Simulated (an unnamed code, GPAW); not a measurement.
# Energy-loss spectra of In2SeS (model structure) at finite momentum

What would EELS show for In2SeS (model structure) at finite q? The cell was made here by substitution or stacking, whether or not such a phase is known. The cell is first relaxed with the unnamed code.

Program: GPAW 26.7.0. Level of theory: DFT, PBE, plane-wave PAW (GPAW data sets), scalar-relativistic, RPA, finite momentum transfer. Results are calculated unless marked as measured.

**1. The starting structure**

The cell holds 4 atoms: 2 In, 1 Se and 1 S. Its edges and angles: a = 4.013 Å, b = 4.013 Å, c = 33.950 Å, α = 90.0°, β = 90.0°, γ = 120.0°. All Ga replaced by In in a single layer of Ga2SeS. Vacuum lies along c. The height across the vacuum is the one that the program set for its solve, not the one typed.

As a file:

```cif
data_structure
_symmetry_space_group_name_H-M 'P 1'
_symmetry_Int_Tables_number 1
_cell_length_a 4.0133
_cell_length_b 4.0133
_cell_length_c 33.9499
_cell_angle_alpha 90.000
_cell_angle_beta 90.000
_cell_angle_gamma 120.000
_cell_volume 473.55
loop_
_atom_site_label
_atom_site_type_symbol
_atom_site_fract_x
_atom_site_fract_y
_atom_site_fract_z
_atom_site_occupancy
In1 In 0.66667 0.33333 0.34707 1
In2 In 0.66667 0.33333 0.26863 1
Se3 Se 0.00000 0.00000 0.23031 1
S4 S 0.00000 0.00000 0.37980 1
```

**2. Relaxation**

The structure was built or cut out here, so it is relaxed before any spectrum is computed.

This step: DFT, PBE, plane-wave PAW, default files, scalar-relativistic, relaxation (unnamed code).

input.yaml reads:

```yaml
crystal:
  lattice:
    - [4.0132906525, -2.9e-09, 0.0]
    - [-2.0066453237, 3.4756116593, 0.0]
    - [0.0, 0.0, 20.71316188]
  atoms:
    - { symbol: In, position: [0.6666666667, 0.3333333333, 0.56885741] }
    - { symbol: In, position: [0.6666666667, 0.3333333333, 0.44030186] }
    - { symbol: Se, position: [0.0, 0.0, 0.37749481] }
    - { symbol: S, position: [0.0, 0.0, 0.62250519] }
  periodic: [true, true, false]
kpoints:
  mp_grid: { grid: [7, 7, 1] }
scf:
  occupations: { method: fermi_dirac, width: 0.05 }
hamiltonian:
  xc: pbe
output:
  forces: true
  stress: true
  write_density: true
  write_potential: true
  elf: true
  volumetric_format: npy
relax:
  f_tol: 0.02
  max_steps: 50
  cell: {}
```

Command:

```sh
> dft run input.yaml --threads 1 --pin off --max-ram 4096MiB --backend cpu --events-out ev --progress --plain --runs-dir out
```

Numbers of over 12 decimals in the logs are rounded to 6 here.

The log of the run:

```text
[...]
cell:  # Å, volume = 471.0917 Å³
    - [4.002841, -2.914634077202397e-9, 0]
    - [-2.001420, 3.466562, 0]
    - [0, 0, 33.949879]
  atoms:
    - { symbol: In, position: [0.666667, 0.333333, 0.349476] }
    - { symbol: In, position: [0.666667, 0.333333, 0.266224] }
    - { symbol: Se, position: [-3.235388604691421e-17, 1.850371707537387e-17, 0.227376] }
    - { symbol: S, position: [-2.3160277836337826e-17, 1.8503717083103724e-17, 0.382732] }
[key lines of the parts left out:]
SCF converged after 8 iterations
Free energy (F): -17568.916973 eV
Fermi energy:    -5.327296 eV
P = ½ c Tr σ = 0.0062 N/m
```

It took 68 s on 1 thread of Arm Neoverse V2, shared host; peak memory 0.57 GiB.

With the open boundary the program solves in a cell lengthened to 33.9 Å along the normal; volumes below are of that cell.

The steps of the relaxation:

```tsv
step	energy less that of the first step (eV)	largest force component (eV/Å)	volume (Å³)
1	0.0000	0.9101	473.55
2	-0.0150	0.5832	471.93
3	-0.0721	0.2028	471.94
4	-0.0766	0.1085	471.24
5	-0.0770	0.0721	471.20
6	-0.0774	0.0050	471.09
7*	-0.0773	0.0049	471.09
```

Relaxation steps marked * repeat the geometry before them on a plane-wave basis chosen anew for their cell, so energy and pressure can jump there.

The run keeps the 6 symmetry operations that it works with, so distortions that break them were not tested.

```tsv
cell as run	before	after	change
a (Å)	4.013	4.003	-0.3 %
b (Å)	4.013	4.003	-0.3 %
```

The atoms that moved most (Å, along periodic axes as changes of fractional coordinates times the final cell, across vacuum about the mean position):

```tsv
atom	dx	dy	dz	length
Se3	0.000	0.000	-0.100	0.100
S4	0.000	0.000	0.100	0.100
In1	0.000	0.000	0.082	0.082
In2	0.000	0.000	-0.082	0.082
```

The relaxed structure:

```
In Se S
1.0
     4.00284    0.00000    0.00000
    -2.00142    3.46656    0.00000
     0.00000    0.00000   33.94988
In Se S
2 1 1
Direct
  0.66667 0.33333 0.34948
  0.66667 0.33333 0.26622
  0.00000 0.00000 0.22738
  0.00000 0.00000 0.38273
```

The relaxation ends with a largest force component of 0.0049 eV/Å.

**3. Ground state**

The self-consistent density comes first; it also tells whether there is a gap, which decides the occupations and the need for a Drude term.

This step: DFT, PBE, plane-wave PAW (GPAW data sets), scalar-relativistic, ground state (GPAW 26.7.0).

The cell differs from the one that the last finished run ended in (c 33.950 → 20.713 Å).

gs.py reads:

```python
from ase import Atoms
from ase.dft.bandgap import bandgap
from gpaw import GPAW, PW, FermiDirac

atoms = Atoms(['In', 'In', 'Se', 'S'],
              cell=[[4.002840550884, -0.000000002922, 0.000000000000],
                    [-2.001420272911, 3.466561605825, 0.000000000000],
                    [0.000000000000, 0.000000000000, 20.713161880000]],
              scaled_positions=[[0.666666666667, 0.333333333333, 0.572809712300],
                                [0.666666666667, 0.333333333333, 0.436355866900],
                                [1.000000000000, 0.000000000000, 0.372681418000],
                                [1.000000000000, 0.000000000000, 0.627318582000]],
              pbc=[True, True, False])
atoms.calc = GPAW(mode=PW(400), xc='PBE', kpts={'size': (7, 7, 1), 'gamma': True},
                  occupations=FermiDirac(0.05), maxiter=150, txt='gs.txt')
print('energy (eV)', atoms.get_potential_energy())
print('Fermi level (eV)', atoms.calc.get_fermi_level())
print('valence electrons', atoms.calc.get_number_of_electrons())
print('gap (eV)', bandgap(atoms.calc, output=None)[0])
print('direct gap (eV)', bandgap(atoms.calc, direct=True, output=None)[0])
atoms.calc.write('gs.gpw')
```

Command:

```sh
> OMP_NUM_THREADS=1 python gs.py
```

The log of the run:

```text
__  _  _
 | _ |_)|_||  |
 |__||  | ||/\| - 26.7.0

Versions:
  Python: 3.12.14
  ASE:    3.29.0
  Numpy:  2.5.5
  Scipy:  1.18.1
  Libxc:  7.0.0

Input parameters:
  mode=PW(ecut=400.0),
  kpts=MonkhorstPack(size=(7, 7, 1), gamma=True),
  maxiter=150,
  occupations=Occupations(name='fermi-dirac', width=0.05, fixmagmom=False),
  xc=XC(name='PBE')

Diagonalizing LCAO Hamiltonian
Converting LCAO to pw mode

            S
[...]
|         24 |         3.587 |     0.000 |
|         25 |         4.115 |     0.000 |

Gap: 1.498 eV
Transition (v -> c):
  (s=0, k=1, n=18, [0.14, 0.00, 0.00]) -> (s=0, k=0, n=19, [0.00, 0.00, 0.00])
Direct/indirect transitions are different
Direct gap: 1.579 eV
Transition at: (s=0, k=0, n=18, [0.00, 0.00, 0.00])
vacuum-level: 3.900  # V

--- standard output ---
energy (eV) -14.955609
Fermi level (eV) -1.430261
valence electrons 38.0
gap (eV) 1.497538
direct gap (eV) 1.578923
[key lines of the parts left out:]
Converged in 11 steps
Free energy:     -14.955609
dipole moment: (-9.901065, -26.135898, -0.024666)  # |e|*Ang
```

This step gave:

```
energy                 : -14.96 eV
Fermi energy           : -1.430 eV
gap on the k-mesh      : 1.498 eV
direct gap on the mesh : 1.579 eV
electrons              : 38
```

There is a gap, 1.50 eV on this mesh (points off the mesh can give less).

**4. Bands for the response**

The response needs many more empty bands than the density does.

This step: DFT, PBE, plane-wave PAW (GPAW data sets), scalar-relativistic, bands at fixed density (GPAW 26.7.0).

nscf.py reads:

```python
from ase.dft.bandgap import bandgap
from gpaw import GPAW, FermiDirac

calc = GPAW('gs.gpw').fixed_density(kpts={'size': (18, 18, 1), 'gamma': True}, nbands=73, convergence={'bands': 67},
                                    occupations=FermiDirac(0.001), txt='nscf.txt')
print('gap (eV)', bandgap(calc, output=None)[0])
print('direct gap (eV)', bandgap(calc, direct=True, output=None)[0])
print('top band over the Fermi level (eV)', min(calc.get_eigenvalues(kpt=k)[66] for k in range(len(calc.get_ibz_k_points()))) - calc.get_fermi_level())
calc.write('full.gpw', mode='all')
```

Command:

```sh
> OMP_NUM_THREADS=1 python nscf.py
```

The log of the run:

```text
Diagonalizing LCAO Hamiltonian
Converting LCAO to pw mode
convergence criteria:
- Maximum integral of absolute [eigenst]ate change: 4e-08 eV^2 / valence electron
maximum number of iterations: 150

SCF iterations
|iter     |      energy | eigst |  dens |
|iter:   1||             | +3.39 |       |
|iter:   2||             | +2.06 |       |
|iter:   3||             | +1.16 |       |
[...]
|iter:  20||             | -6.89 |       |
|iter:  21||             | -7.25 |       |
|iter:  22||             | -7.51c|       |
SCF steps: 22
  __  _  _
 | _ |_)|_||  |
 |__||  | ||/\| - 26.7.0

Versions:
  Python: 3.12.14
  ASE:    3.29.0
  Numpy:  2.5.5
  Scipy:  1.18.1
  Libxc:  7.0.0

Input parameters:
  mode=PW(ecut=400.0),
  convergence={'bands': 67},
  gpts=array([20, 20, 96]),
  kpts=MonkhorstPack(size=(18, 18, 1), gamma=True),
  maxiter=150,
  nbands=73,
  occupations=Occupations(name='fermi-dirac', width=0.001, fixmagmom=False),
  parallel={},
  xc=XC(name='PBE')

--- standard output ---
gap (eV) 1.495361
direct gap (eV) 1.578923
top band over the Fermi level (eV) 17.964226
```

Read-outs, printed or worked out from the files:

| Quantity | Value |
| --- | --- |
| gap on the k-mesh | 1.495 eV |

**5. Loss at finite momentum**

At finite momentum transfer the loss function −Im 1/ε shows plasmons and single-particle transitions.

This step: DFT, PBE, plane-wave PAW (GPAW data sets), scalar-relativistic, RPA, finite momentum transfer (GPAW 26.7.0).

eels.py reads:

```python
import numpy as np
from gpaw.response.df import DielectricFunction

df = DielectricFunction('full.gpw', frequencies={'type': 'nonlinear', 'domega0': 0.03, 'omega2': 8},
                        ecut=30,
                        eta=0.05,
                        nbands=67,
                        truncation='2D',
                        txt='df.txt')
for i, q_c in enumerate([[0.0000000000, 0.1111111111, 0.0000000000], [0.0000000000, 0.2222222222, 0.0000000000], [0.0000000000, 0.5000000000, 0.0000000000]]):
    df.get_eels_spectrum(xc='RPA', q_c=np.array(q_c), filename=f'eels_{i}.csv')
```

Command:

```sh
> OMP_NUM_THREADS=1 python eels.py
```

The log of the run:

```text
Using integrator: PointIntegrator
NonLinearFrequencyDescriptor(from 0.000 to 34.099 eV, 412 points)
Nonperiodic BCs:  [False False  True]
Using integrator: PointIntegrator
NonLinearFrequencyDescriptor(from 0.000 to 34.099 eV, 412 points)
Nonperiodic BCs:  [False False  True]

Calculating chi0 body with:
    Ground state adapter containing:
    Number of spins: 1
    Number of kpoints: 324
    Number of irreducible kpoints: 37
    Number of completely occupied states: 19
    Number of partially occupied states: 19

    Linear response parametrization:
    q_c: [0.0, 0.1111111111, 0.0]
    Number of frequency points: 412
    Planewave cutoff: 30.0
    Number of bands: 67
    Number of planewaves: 103
    Broadening (eta): 0.05

Integrating chi0 body.

Symmetries of q_c:
    Direct symmetries (Uq -> q): 2
    Indirect symmetries (TUq -> q): 0
In total 2 allowed symmetries.

171 groups of equivalent kpoints. 47.222222% reduction.

Integral kind: spectral function
```

This step gave:

```
centre of weight of the strongest loss peak in the window : 10.96 eV
```

The momentum lies along (0.00, 1.00, 0.00); shown as far as the bands summed reach, 18 eV; for a sheet the height is as the program scales it. The loss function −Im 1/ε(q,E) by energy loss; read off at these points:

```tsv
energy loss (eV)	q = 0.20 Å⁻¹	q = 0.40 Å⁻¹	q = 0.91 Å⁻¹
0.00	0	0	0
0.50	4.7e-4	2.6e-4	1.5e-4
1.00	0.00101	5.6e-4	3.3e-4
1.50	0.00191	0.00109	5.9e-4
2.00	0.00620	0.00205	0.00123
2.50	0.0379	0.0130	0.0139
3.00	0.0592	0.0319	0.0225
3.50	0.0664	0.0429	0.0320
4.00	0.104	0.0501	0.0215
4.50	0.123	0.0677	0.0500
5.00	0.260	0.107	0.0776
5.50	0.329	0.163	0.0871
6.00	0.327	0.196	0.0746
6.50	0.327	0.193	0.0853
7.00	0.375	0.215	0.0849
7.50	0.566	0.290	0.0974
8.00	0.670	0.291	0.134
8.50	0.772	0.335	0.178
9.00	0.891	0.369	0.155
9.50	0.805	0.433	0.168
10.00	0.812	0.431	0.194
10.50	0.949	0.442	0.191
11.00	1.10	0.557	0.232
11.50	1.24	0.657	0.241
11.63	1.33	0.656	0.228
12.00	1.14	0.782	0.235
12.42	0.922	0.809	0.256
12.50	0.925	0.796	0.273
13.00	0.673	0.782	0.272
13.50	0.571	0.740	0.286
14.00	0.480	0.679	0.296
14.50	0.444	0.573	0.285
15.00	0.377	0.485	0.275
15.50	0.362	0.458	0.271
16.00	0.341	0.395	0.305
16.50	0.343	0.431	0.374
17.00	0.302	0.394	0.409
17.50	0.262	0.320	0.441
17.61	0.271	0.315	0.443
```

The loss function −Im 1/ε(q,E) (q = 0.20 Å⁻¹) has its highest peak at 11.6 eV.

**6. What came out**

```
centre of weight of the strongest loss peak in the window (loss at finite momentum, q = 0.20 per Å) : 11.0 eV
```

At q = 0.20 Å⁻¹ the loss function has distinct maxima near 5.8 eV, 7.9 eV, 9.0 eV and 11.6 eV. Heights and fine structure depend on the k-mesh and the broadening typed. The window ends at 18 eV, and stronger loss can lie above it. Excitons are missing, and the PBE gap shifts the onset of loss.

[Machine, clock and banner lines and Python warnings are left out of the logs.]

[Logs are printed without paths, hosts, clocks, repeated set-up lines and the standing remarks that a program may print on its own settings, such as how far it seeks lower states.]

[Hosts, paths, dates, database ids (printed as entryN), source tags and the programs' standing remarks are cut or masked in the printed files.]
